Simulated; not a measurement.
# The GaAs/GaP superlattice along [001]: levels across the interface

Wanted: how the levels line up in the GaAs/GaP superlattice along [001].

Main program and level: unnamed code; DFT, LDA, plane-wave PAW, default files, scalar-relativistic.

This is a report of a sequence of runs, with most program output left out.

## Step 1: The starting structure

The cell holds 16 atoms: 8 Ga, 4 As and 4 P. Cell: a = 3.998 Å, b = 3.998 Å, c = 21.761 Å, α = 90.0°, β = 90.0°, γ = 90.0°. It derives from GaAs and GaP. How the cell was made: superlattice; lower half GaAs; upper half GaP; 8 atomic planes a side; in-plane lattice 5.6537 Å as the cubic edge; in-plane lattice (Å): 5.6537. The structure's axis is c.

## Step 2: Relaxing the atoms

Atoms near a foreign or missing neighbour move off the ideal sites, so they are relaxed first.

File input.yaml:

```yaml
crystal:
  lattice:
    - [3.9977696088, 0.0, 0.0]
    - [0.0, 3.9977696088, 0.0]
    - [0.0, 0.0, 21.76136]
  atoms:
    - { symbol: Ga, position: [0.0, 0.0, 0.0] }
    - { symbol: As, position: [0.5, 0.0, 0.0649511336] }
    - { symbol: Ga, position: [0.5, 0.5, 0.1299022671] }
    - { symbol: As, position: [0.0, 0.5, 0.1948534007] }
    - { symbol: Ga, position: [0.0, 0.0, 0.2598045343] }
    - { symbol: As, position: [0.5, 0.0, 0.3247556678] }
    - { symbol: Ga, position: [0.5, 0.5, 0.3897068014] }
    - { symbol: As, position: [0.0, 0.5, 0.454657935] }
    - { symbol: Ga, position: [0.0, 0.0, 0.5196090686] }
    - { symbol: P, position: [0.5, 0.0, 0.579657935] }
    - { symbol: Ga, position: [0.5, 0.5, 0.6397068014] }
    - { symbol: P, position: [0.0, 0.5, 0.6997556678] }
    - { symbol: Ga, position: [0.0, 0.0, 0.7598045343] }
    - { symbol: P, position: [0.5, 0.0, 0.8198534007] }
    - { symbol: Ga, position: [0.5, 0.5, 0.8799022671] }
    - { symbol: P, position: [0.0, 0.5, 0.9399511336] }
kpoints:
  mp_grid: { grid: [6, 6, 2] }
scf:
  occupations: { method: fermi_dirac, width: 0.02 }
  n_extra_bands: 16
hamiltonian:
  xc: lda
  pseudopotentials: { kind: paw }
output:
  forces: true
relax:
  f_tol: 0.03
  max_steps: 40
  cell: { fix: [a, b, angles] }
```

Command:

```bash
> dft run input.yaml --threads 3 --pin off --max-ram 8192MiB --backend cpu --events-out ev --progress --plain --runs-dir out
```

Run time: 66 s. Hardware: 3 threads of Intel Xeon at 2.80GHz (Skylake/Cascade Lake), shared host; peak memory 1.2 GiB.

Relaxation path:

| step | energy less that of the first step (eV) | largest force component (eV/Å) | pressure (GPa) | volume (Å³) |
| --- | --- | --- | --- | --- |
| 1 | 0.0000 | 0.0556 | -3.44 | 347.79 |
| 2 | -0.0375 | 0.0278 | -2.27 | 341.81 |
| 3* | -0.0363 | 0.0278 | -2.27 | 341.81 |

Relaxation steps marked * repeat the geometry before them on a plane-wave basis chosen anew for their cell, so energy and pressure can jump there.

Forces are held to the 8 operations that the run works with; a distortion that breaks them can't arise in this run.

| cell as run | before | after | change |
| --- | --- | --- | --- |
| a (Å) | 3.998 | 3.998 | +0.0 % |
| b (Å) | 3.998 | 3.998 | +0.0 % |
| c (Å) | 21.761 | 21.387 | -1.7 % |
| volume (Å³/atom) | 21.74 | 21.36 | -1.7 % |

The atoms that moved most (Å, as changes of fractional coordinates times the final cell):

| atom | dx | dy | dz | length |
| --- | --- | --- | --- | --- |
| Ga9 | 0.000 | 0.000 | -0.018 | 0.018 |
| Ga1 | 0.000 | 0.000 | 0.018 | 0.018 |
| As8 | 0.000 | 0.000 | -0.013 | 0.013 |
| As2 | 0.000 | 0.000 | 0.013 | 0.013 |
| P10 | 0.000 | 0.000 | -0.012 | 0.012 |
| P16 | 0.000 | 0.000 | 0.012 | 0.012 |
| Ga15 | 0.000 | 0.000 | 0.007 | 0.007 |
| Ga11 | 0.000 | 0.000 | -0.007 | 0.007 |

Numbers from this step:

| Item | Value |
| --- | --- |
| free energy | -51659.8935 eV |
| Fermi energy | 7.935 eV |
| gap by band count | 0.6955 eV |
| symmetry operations | 8 |
| pressure | -2.274 GPa |

The relaxation ends with a largest force component of 0.028 eV/Å.

## Step 3: Layer-resolved bands, DOS and potential

The main run: states along the in-plane path, weighed by the side they lie on, with the projected DOS and the planar potential.

File input.yaml:

```yaml
crystal:
  lattice:
    - [3.9977696088, 0.0, 0.0]
    - [0.0, 3.9977696088, 0.0]
    - [0.0, 0.0, 21.386751058]
  atoms:
    - { symbol: Ga, position: [0.0, 0.0, 0.0008259445] }
    - { symbol: As, position: [0.5, 0.0, 0.0655465709] }
    - { symbol: Ga, position: [0.5, 0.5, 0.130207817] }
    - { symbol: As, position: [0.0, 0.5, 0.1950015545] }
    - { symbol: Ga, position: [0.0, 0.0, 0.2598045343] }
    - { symbol: As, position: [0.5, 0.0, 0.324607514] }
    - { symbol: Ga, position: [0.5, 0.5, 0.3894012516] }
    - { symbol: As, position: [0.0, 0.5, 0.4540624976] }
    - { symbol: Ga, position: [0.0, 0.0, 0.5187831241] }
    - { symbol: P, position: [0.5, 0.0, 0.5790792059] }
    - { symbol: Ga, position: [0.5, 0.5, 0.6393921423] }
    - { symbol: P, position: [0.0, 0.5, 0.6995975356] }
    - { symbol: Ga, position: [0.0, 0.0, 0.7598045343] }
    - { symbol: P, position: [0.5, 0.0, 0.8200115329] }
    - { symbol: Ga, position: [0.5, 0.5, 0.8802169263] }
    - { symbol: P, position: [0.0, 0.5, 0.9405298627] }
kpoints:
  mp_grid: { grid: [6, 6, 2] }
scf:
  occupations: { method: fermi_dirac, width: 0.02 }
  n_extra_bands: 18
hamiltonian:
  xc: lda
  pseudopotentials: { kind: paw }
output:
  forces: true
  stress: true
  write_potential: true
  volumetric_format: []
  dos:
    projected: true
    de: 0.05
    e_range: [-30, 12]
    nscf_kmesh: { grid: [10, 10, 2] }
    method: { smearing: { sigma: 0.1, scheme: gaussian } }
  eigenstates:
    kpoints:
      - [0.5, 0.5, 0.0]
      - [0.46428571, 0.46428571, 0.0]
      - [0.42857143, 0.42857143, 0.0]
      - [0.39285714, 0.39285714, 0.0]
      - [0.35714286, 0.35714286, 0.0]
      - [0.32142857, 0.32142857, 0.0]
      # [... 26 more points ...]
      - [0.5, 0.4, 0.0]
      - [0.5, 0.45, 0.0]
    e_range: [-8.0, 6.0]
    unfold:
      supercell_matrix: [[1, 0, 0], [0, 1, 0], [0, 0, 1]]
      layers: { axis: 3, edges: [0.13485, 0.3198, 0.63976, 0.8198] }
```

Elapsed: 2.3 min, on 3 threads; peak memory 1.6 GiB.

This step gave:

* gap on the k-mesh: 0.6955 eV
* zero of energy: valence-band maximum
* share of occupied states in no projected shell: 0.0023 of the occupied states in the window

A(k,E), total over k along the path and E. Zero: valence-band maximum.

Ten even steps from '0' (0.1 eV⁻¹) to '9' (13.2 eV⁻¹), each cell a mean:
```
02125425655554434220000000123400340
84334473476312221210000001214320028
13242200126654345433222223464566541
23422111001443334544433443200123432
22111000000144333223343102000000122
00000000000003431000000120000000000
00000000000000100000000000000000000
00000000001223322210000000000000000
00000000122223243444311000000000000
00000013543232322123365665210000000
00000253212422322335656655565100000
00027742321136564432233465534662000
56784123234554445332213212552359965
98754310244543334533221111258522489
65311244555211111131100111001565566
01244334420022122013120000000012210
00000012101200000200201000000000000
00000120021000000020020100000000000
00001202200011211002102122220000000
00023221122110001221221333345410000
33654333211111111112334433344688533
76422100000000000000000011000001467
```
Columns: k along the path (Å⁻¹) from 0 to 2.68; rows upwards: E (eV) from -7.36 to 3.46.

A(k,E), GaAs middle over k along the path and E. Zero: valence-band maximum.

Values in eV⁻¹, 12 rows by 16 columns, each cell a mean:
```
0.94 0.77 1.17 1.13 1.39 1.02 0.88 0.82 0.30 0.09 0.10 0.18 0.48 0.65 0.32 0.90
0.72 0.94 0.55 0.31 0.53 1.39 0.92 1.09 0.87 0.78 0.72 0.78 0.78 1.00 1.22 0.77
0.60 0.30 0.18 0.05 0.05 0.38 0.99 0.71 0.46 0.48 0.48 0.33 0.13 0.07 0.25 0.61
0.04 0.03 0.03 0.03 0.06 0.13 0.40 0.20 0.09 0.07 0.07 0.07 0.03 0.03 0.03 0.04
0.03 0.03 0.04 0.20 0.62 0.88 0.99 1.04 0.95 0.70 0.38 0.21 0.07 0.04 0.03 0.03
0.05 0.08 0.48 0.93 0.76 0.82 0.63 0.56 0.75 1.19 1.60 1.58 1.19 0.38 0.07 0.05
0.84 1.30 1.14 0.79 0.76 1.12 1.45 1.29 0.81 0.48 0.51 0.73 0.96 1.24 1.41 0.85
1.89 1.11 0.81 0.85 1.13 0.68 0.30 0.56 0.74 0.46 0.32 0.37 0.67 1.19 1.19 1.88
0.29 0.57 0.61 0.61 0.35 0.34 0.35 0.35 0.37 0.41 0.16 0.05 0.05 0.13 0.31 0.27
0.05 0.06 0.32 0.40 0.36 0.10 0.07 0.10 0.31 0.39 0.27 0.13 0.08 0.06 0.05 0.05
0.11 0.48 0.66 0.47 0.38 0.36 0.34 0.36 0.41 0.57 0.77 1.08 1.13 0.95 0.31 0.11
1.34 0.98 0.54 0.35 0.22 0.21 0.21 0.21 0.24 0.40 0.62 0.49 0.47 0.63 1.20 1.35
```
Columns: k along the path (Å⁻¹) from 0 to 2.68; rows upwards: E (eV) from -7.36 to 3.46.

A(k,E), GaP middle over k along the path and E. Zero: valence-band maximum.

Ten even steps from '0' (0.02 eV⁻¹) to '9' (2.63 eV⁻¹), each cell a mean:
```
02124426844553434220000000022400330
84334463395212221120000001114320028
13232200127544334422111112464456541
22321110001432223433434443200013322
22110000000252223333332101000000122
00000000000015652100000110000000000
00000000000000100000000000000000000
00000000001221211100000000000000000
00000000022223232332100000000000000
00000003443143333223353222210000000
00000143112422322334546775344100000
00025742321135453321234567533641000
45674122223442224233323212542258754
77754310133445554633221111258322577
76211233456421212231100100001654467
12344445530022122013120000000023321
00000012101200000200201000000000000
00000120021000000020020100000000000
00000201200011111002102122220000000
00013221122110001221221333344310000
11453233211000000112345433445787211
88532210000000000000000111100012788
```
Columns: k along the path (Å⁻¹) from 0 to 2.68; rows upwards: E (eV) from -7.36 to 3.46.

Peaks of A(k,E) at the labelled points: for each region the eleven nearest the zero at most, each over 6 % of that point's highest, less those above the energy where the solved bands run out; weight and spread sum the levels within three half widths or 0.3 eV, so near peaks share levels. Peaks of the spectral function, the first 40 of 83 rows:

| point | weight on | E (eV) | A (1/eV) | weight near the peak | rms spread of levels (eV) |
| --- | --- | --- | --- | --- | --- |
| M | total | -7.04 | 13.06 | 8 | 0.139 |
| M | total | -3.66 | 10.45 | 4 | 0.068 |
| M | total | -3.26 | 24.13 | 8 | 0.034 |
| M | total | -2.74 | 13.48 | 4 | 0.016 |
| M | total | 1.38 | 7.343 | 4 | 0.129 |
| M | total | 1.62 | 7.459 | 4 | 0.129 |
| M | total | 2.62 | 14.66 | 8 | 0.121 |
| M | total | 2.84 | 14.71 | 8 | 0.121 |
| M | GaAs middle | -6.88 | 3.608 | 1.409 | 0.063 |
| M | GaAs middle | -3.76 | 1.092 | 0.361 | 0.066 |
| M | GaAs middle | -3.68 | 1.055 | 0.361 | 0.066 |
| M | GaAs middle | -3.24 | 4.896 | 1.699 | 0.037 |
| M | GaAs middle | -2.74 | 2.71 | 0.803 | 0.016 |
| M | GaAs middle | 1.38 | 1.427 | 0.769 | 0.129 |
| M | GaAs middle | 1.62 | 1.413 | 0.769 | 0.129 |
| M | GaAs middle | 2.62 | 2.594 | 1.423 | 0.12 |
| M | GaAs middle | 2.84 | 2.638 | 1.423 | 0.12 |
| M | GaP middle | -7.24 | 3.55 | 1.449 | 0.083 |
| M | GaP middle | -3.66 | 2.891 | 1.158 | 0.068 |
| M | GaP middle | -3.26 | 3.62 | 1.175 | 0.035 |
| M | GaP middle | -2.74 | 2.208 | 0.655 | 0.016 |
| M | GaP middle | 1.38 | 1.234 | 0.684 | 0.129 |
| M | GaP middle | 1.62 | 1.303 | 0.684 | 0.129 |
| M | GaP middle | 2.62 | 2.802 | 1.503 | 0.119 |
| M | GaP middle | 2.84 | 2.742 | 1.503 | 0.119 |
| Γ | total | -2.74 | 8.43 | 4 | 0.096 |
| Γ | total | -2.02 | 13.42 | 6 | 0.083 |
| Γ | total | -0.96 | 10.98 | 4 | 0.046 |
| Γ | total | -0.22 | 7.433 | 3 | 0.102 |
| Γ | total | -0.02 | 4.875 | 3 | 0.102 |
| Γ | total | 0.74 | 9.645 | 3 | 0.03 |
| Γ | total | 1.04 | 5.56 | 3 | 0.18 |
| Γ | total | 1.2 | 5.436 | 3 | 0.184 |
| Γ | total | 1.5 | 7.207 | 3 | 0.144 |
| Γ | total | 2 | 7.464 | 3 | 0.128 |
| Γ | total | 2.3 | 6.727 | 3 | 0.143 |
| Γ | GaAs middle | -2.72 | 2.657 | 0.831 | 0.038 |
| Γ | GaAs middle | -2.06 | 2.566 | 1.131 | 0.085 |
| Γ | GaAs middle | -0.98 | 1.738 | 0.619 | 0.045 |
| Γ | GaAs middle | -0.22 | 2.013 | 0.759 | 0.093 |

The DOS has structure finer than the step of the table below, so its rows give means over 1 eV, whole bins alone (the curve runs from -16.9 to 3.22 eV). Peaks (eV: height): total -15.0: 282; Ga 4p -3.2: 3.59, -2.3: 3.86, -1.7: 3.29, 2.4: 3.83; P 3p -6.7: 3.48, -3.2: 3.60, -2.4: 4.41, -1.7: 3.87; As 4p -6.6: 3.38, -3.7: 2.78, -2.3: 3.93, -1.7: 4.45; Ga 4s -11.2: 1.24, -6.7: 6.85, 2.3: 2.81.

The DOS by E, zero at the valence-band maximum; means over each step; 7 of 8 lines; values in states/eV/cell:

| E (eV) | total | Ga 4p | P 3p | As 4p | Ga 4s | As 4s | P 3s |
| --- | --- | --- | --- | --- | --- | --- | --- |
| -16 | 0 | 0 | 0 | 0 | 0 | 0 | 0 |
| -15 | 80.0 | 0.0966 | 0.151 | 0.135 | 0.0239 | 0.249 | 0.203 |
| -14 | 6.0e-4 | 0 | 0 | 0 | 0 | 0 | 0 |
| -13 | 0.447 | 0.0418 | 0.00284 | 0.00626 | 0.156 | 0.170 | 0.0624 |
| -12 | 3.28 | 0.635 | 0.0561 | 0.0733 | 0.811 | 1.03 | 0.589 |
| -11 | 7.63 | 1.74 | 0.129 | 0.116 | 1.08 | 2.76 | 1.52 |
| -10 | 4.64 | 1.24 | 0.0594 | 0.0228 | 0.308 | 0.790 | 2.04 |
| -9 | 0 | 1.4e-5 | 0 | 0 | 0 | 5.5e-6 | 2.7e-5 |
| -8 | 0 | 0 | 2.6e-5 | 0 | 3.1e-5 | 0 | 0 |
| -7 | 6.24 | 0.476 | 1.46 | 1.22 | 2.79 | 0.0991 | 0.133 |
| -6 | 5.33 | 0.545 | 1.05 | 1.22 | 1.94 | 0.244 | 0.275 |
| -5 | 2.23 | 0.227 | 0.497 | 0.479 | 0.646 | 0.166 | 0.179 |
| -4 | 6.60 | 2.09 | 2.10 | 1.60 | 0.458 | 0.133 | 0.150 |
| -3 | 10.3 | 3.28 | 3.31 | 2.94 | 0.432 | 0.116 | 0.129 |
| -2 | 11.0 | 3.17 | 3.70 | 3.63 | 0.247 | 0.0701 | 0.0720 |
| -1 | 5.69 | 1.33 | 1.78 | 2.38 | 0.0688 | 0.0191 | 0.0250 |
| 0 | 0.588 | 0.0918 | 0.176 | 0.305 | 0.00204 | 4.8e-4 | 0.00130 |
| 1 | 1.24 | 0.394 | 0.163 | 0.0698 | 0.310 | 0.0844 | 0.119 |
| 2 | 9.57 | 2.90 | 1.23 | 1.16 | 2.12 | 0.589 | 0.643 |

Simulated valence spectra by photon energy, shown to 13 eV, since a deeper line would dwarf them at some energies; the 100 % can be that line's tail at the edge; this run's widths, added to any smearing of the DOS itself: Gaussian 0.45 eV, Lorentzian 0.2 eV plus 0.08 an eV of depth. The intensity by binding energy, zero at the valence-band maximum; values in % of the maximum within 13 eV:

| binding energy (eV) | 21.2 eV | 40.8 eV | 250 eV | 1486.7 eV | 5414.7 eV |
| --- | --- | --- | --- | --- | --- |
| -1.0 | 2.38 | 3.86 | 2.10 | 3.21 | 1.78 |
| -0.5 | 3.84 | 5.28 | 2.43 | 4.15 | 2.41 |
| 0.0 | 11.0 | 11.5 | 3.58 | 8.07 | 4.97 |
| 0.5 | 33.0 | 30.3 | 6.85 | 19.9 | 12.8 |
| 1.0 | 63.9 | 58.1 | 11.7 | 37.1 | 24.3 |
| 1.5 | 89.5 | 83.0 | 16.1 | 52.3 | 35.2 |
| 2.0 | 98.5 | 94.9 | 18.3 | 59.2 | 40.9 |
| 2.5 | 98.6 | 97.9 | 18.9 | 61.4 | 43.8 |
| 3.0 | 85.6 | 89.0 | 17.6 | 56.9 | 42.8 |
| 3.5 | 70.3 | 76.7 | 15.7 | 50.0 | 39.1 |
| 4.0 | 50.7 | 61.1 | 13.4 | 40.6 | 33.6 |
| 4.5 | 26.3 | 40.4 | 10.1 | 29.3 | 28.0 |
| 5.0 | 20.4 | 38.0 | 9.92 | 29.9 | 31.9 |
| 5.5 | 23.1 | 45.5 | 11.4 | 36.8 | 41.5 |
| 6.0 | 30.9 | 60.5 | 14.2 | 49.9 | 58.8 |
| 6.5 | 38.9 | 75.9 | 17.2 | 63.5 | 77.1 |
| 7.0 | 26.2 | 55.9 | 14.8 | 47.1 | 55.6 |
| 7.5 | 10.4 | 28.1 | 11.2 | 24.6 | 24.8 |
| 8.0 | 5.17 | 20.3 | 10.9 | 18.5 | 15.4 |
| 8.5 | 3.65 | 21.0 | 12.3 | 19.4 | 14.9 |
| 9.0 | 3.55 | 27.9 | 15.0 | 24.8 | 19.9 |
| 9.5 | 5.05 | 46.8 | 20.0 | 38.7 | 34.7 |
| 10.0 | 8.14 | 78.8 | 28.0 | 64.0 | 64.4 |
| 10.5 | 9.80 | 98.7 | 35.6 | 86.4 | 93.8 |
| 11.0 | 7.90 | 95.9 | 40.5 | 90.9 | 97.9 |
| 11.5 | - | 84.1 | 45.2 | 83.8 | 80.9 |
| 12.0 | - | 75.9 | 54.0 | 79.0 | 61.2 |
| 12.5 | - | 75.7 | 70.9 | 82.8 | 44.9 |

Maxima picked by a test of local sharpness, so broad peaks and shoulders can be missing; peaks within 0.45 eV of a curve's cut are left out. Valence peaks, by row:

| photon energy (eV) | binding energy (eV) | height (% of the maximum within 13 eV) | main shell | its share (%) |
| --- | --- | --- | --- | --- |
| 21.2 | 10.51 | 9.817 | Ga 4p | 62.13 |
| 21.2 | 6.509 | 39.07 | As 4p | 69.84 |
| 21.2 | 2.309 | 100 | As 4p | 63.66 |
| 40.8 | 14.96 | 591.1 | Ga 3d | 98.51 |
| 40.8 | 10.66 | 100 | P 3s | 46.2 |
| 40.8 | 6.559 | 76.22 | Ga 4s | 35.37 |
| 40.8 | 2.409 | 98.18 | P 3p | 39.49 |
| 250 | 14.96 | 799.3 | Ga 3d | 99.85 |
| 250 | 6.559 | 17.3 | Ga 3d | 38.12 |
| 250 | 2.409 | 18.96 | P 3p | 41.63 |
| 1487 | 14.96 | 700.7 | Ga 3d | 99.01 |
| 1487 | 10.86 | 91.53 | As 4s | 35.02 |
| 1487 | 6.559 | 63.79 | Ga 4s | 49.63 |
| 1487 | 2.459 | 61.47 | As 4p | 48.96 |
| 5415 | 14.96 | 109.1 | Ga 3d | 91.33 |
| 5415 | 10.81 | 100 | As 4s | 57.1 |
| 5415 | 6.559 | 77.56 | Ga 4s | 70.11 |
| 5415 | 2.659 | 44.12 | As 4p | 45.78 |

The planar mean, electrostatic potential oscillates, so the rows of the table below give means over windows of 2.75 Å about each position, cut where the curve ends. Its maxima inside the range that stand out by 2 % of the span (Å: eV): 1.3: -0.327, 3.1: -2.39, 4.2: -0.283, 5.8: -2.39, 7.0: -0.297, 8.0: -2.39, 9.7: -0.318, 10.8: -2.40, 13.7: -2.50, 16.2: -2.51, 18.9: -2.50. Its minima: 0.6: -2.63, 2.2: -2.62, 3.4: -2.65, 4.9: -2.64, 6.2: -2.62, 7.7: -2.64, 8.9: -2.64, 10.4: -2.61, 12.3: -5.84, 15.0: -5.86, 17.5: -5.88, 20.1: -5.83.

From the valence-band maximum. The planar mean, electrostatic potential by z; means over each step:

| z (Å) | planar mean, electrostatic potential (eV) |
| --- | --- |
| 1.38 | -1.91 |
| 4.12 | -1.90 |
| 6.88 | -1.90 |
| 9.62 | -1.91 |
| 12.38 | -3.63 |
| 15.12 | -3.64 |
| 17.88 | -3.64 |
| 20.62 | -4.05 |

Shapes are the site's partial DOS without matrix elements, which overweights lines from ligand s bands. Intensity against emission energy less the core level's binding energy, zero at the valence-band maximum; read off at these points; 7 of 15 lines; values in % of the unpolarised maximum:

| emission energy less the core level's binding energy (eV) | Ga K-beta valence | Ga K-beta valence, E along x | Ga K-beta valence, E along y | Ga K-beta valence, E along z | Ga L3-N1 | As K-beta valence | As K-beta valence, E along x |
| --- | --- | --- | --- | --- | --- | --- | --- |
| -16.50 | 3.85 | 3.94 | 3.94 | 3.67 | 1.96 | 2.35 | 2.36 |
| -16.00 | 4.59 | 4.70 | 4.70 | 4.37 | 2.39 | 2.74 | 2.75 |
| -15.50 | 5.50 | 5.63 | 5.63 | 5.23 | 2.99 | 3.16 | 3.17 |
| -15.00 | 6.52 | 6.68 | 6.68 | 6.20 | 3.74 | 3.51 | 3.53 |
| -14.50 | 7.73 | 7.92 | 7.92 | 7.34 | 4.71 | 3.73 | 3.75 |
| -14.00 | 9.38 | 9.62 | 9.62 | 8.91 | 6.29 | 3.89 | 3.91 |
| -13.50 | 11.9 | 12.2 | 12.2 | 11.3 | 9.14 | 4.12 | 4.14 |
| -13.00 | 15.6 | 16.0 | 16.0 | 14.8 | 14.1 | 4.52 | 4.54 |
| -12.50 | 20.7 | 21.2 | 21.2 | 19.6 | 20.9 | 5.08 | 5.11 |
| -12.00 | 26.9 | 27.6 | 27.6 | 25.3 | 27.5 | 5.76 | 5.79 |
| -11.50 | 33.1 | 34.1 | 34.1 | 31.1 | 32.1 | 6.46 | 6.49 |
| -11.00 | 37.5 | 38.7 | 38.7 | 35.1 | 33.0 | 7.13 | 7.16 |
| -10.68 | 38.4 | 39.7 | 39.7 | 35.8 | 31.0 | 7.55 | 7.59 |
| -10.50 | 38.0 | 39.3 | 39.3 | 35.5 | 29.0 | 7.80 | 7.84 |
| -10.00 | 34.1 | 35.2 | 35.2 | 32.0 | 22.0 | 8.64 | 8.69 |
| -9.50 | 28.0 | 28.7 | 28.7 | 26.5 | 16.6 | 9.92 | 9.99 |
| -9.00 | 22.7 | 23.2 | 23.2 | 21.5 | 15.0 | 11.9 | 12.0 |
| -8.50 | 19.7 | 20.1 | 20.1 | 18.8 | 17.2 | 15.0 | 15.2 |
| -8.00 | 19.1 | 19.6 | 19.6 | 18.3 | 25.0 | 19.7 | 19.9 |
| -7.50 | 20.9 | 21.3 | 21.3 | 20.1 | 44.3 | 26.4 | 26.8 |
| -7.00 | 24.5 | 25.0 | 25.0 | 23.6 | 80.3 | 34.4 | 34.8 |
| -6.50 | 28.3 | 28.8 | 28.8 | 27.2 | 99.6 | 40.7 | 41.1 |
| -6.00 | 31.2 | 31.8 | 31.8 | 30.1 | 80.5 | 43.7 | 44.1 |
| -5.50 | 34.9 | 35.5 | 35.5 | 33.6 | 57.4 | 45.3 | 45.6 |
| -5.00 | 41.9 | 42.7 | 42.7 | 40.5 | 41.8 | 48.7 | 49.0 |
| -4.50 | 54.6 | 55.5 | 55.5 | 52.8 | 32.1 | 56.1 | 56.4 |
| -4.00 | 71.6 | 72.8 | 72.8 | 69.2 | 27.4 | 67.6 | 67.8 |
| -3.50 | 87.2 | 88.7 | 88.7 | 84.2 | 25.0 | 80.4 | 80.6 |
| -3.00 | 97.2 | 98.6 | 98.6 | 94.4 | 22.5 | 91.6 | 91.7 |
| -2.58 | 100.0 | 101 | 101 | 98.0 | 19.4 | 98.0 | 97.8 |
| -2.50 | 99.8 | 101 | 101 | 98.0 | 18.7 | 98.7 | 98.5 |
| -2.00 | 93.5 | 93.8 | 93.8 | 93.0 | 14.7 | 99.3 | 98.9 |
| -1.50 | 79.6 | 79.2 | 79.2 | 80.2 | 10.8 | 92.2 | 91.5 |
| -1.00 | 61.1 | 60.5 | 60.5 | 62.4 | 7.18 | 77.7 | 76.8 |
| -0.50 | 43.0 | 42.5 | 42.5 | 44.1 | 4.64 | 59.4 | 58.5 |
| 0.00 | 29.1 | 28.7 | 28.7 | 29.7 | 3.14 | 42.2 | 41.5 |
| 0.50 | 20.0 | 19.8 | 19.8 | 20.3 | 2.38 | 29.4 | 28.9 |
| 1.00 | 14.5 | 14.4 | 14.4 | 14.6 | 1.92 | 21.0 | 20.7 |

The spectra weight each projected shell by its atomic cross section (Dirac–Hartree–Slater) and angular factor, for linear light with the analyser at 10° from the polarisation. Broadening, on top of any smearing of the DOS itself: a Gaussian of 0.45 eV and a Lorentzian of 0.2 eV plus 0.08 times the binding energy (full widths), Fermi edge at 77 K. Curves are cut 10 eV under the photon energy, above any shell that the free atom's threshold puts out of reach, or at the lower edge of the window: 11.2 eV at 21.2 eV, 16.9 eV at 40.8 eV, 16.9 eV at 250 eV, 16.9 eV at 1486.7 eV and 16.9 eV at 5414.7 eV. Dipole terms alone, which is rough above 3 keV; no background, satellites or final-state effects.

(Part 1 of 2 ends here.)

[Logs are printed without paths, hosts, clocks, repeated set-up lines and the standing remarks that a program may print on its own settings, such as how far it seeks lower states.]

[Hosts, paths, dates, database ids (printed as entryN), source tags and the programs' standing remarks are cut or masked in the printed files.]

[Maps of the electrostatic potential energy from the program leave out the sawtooth potential of an applied field or a dipole correction, so their vacuum need not be flat; work functions include it.]
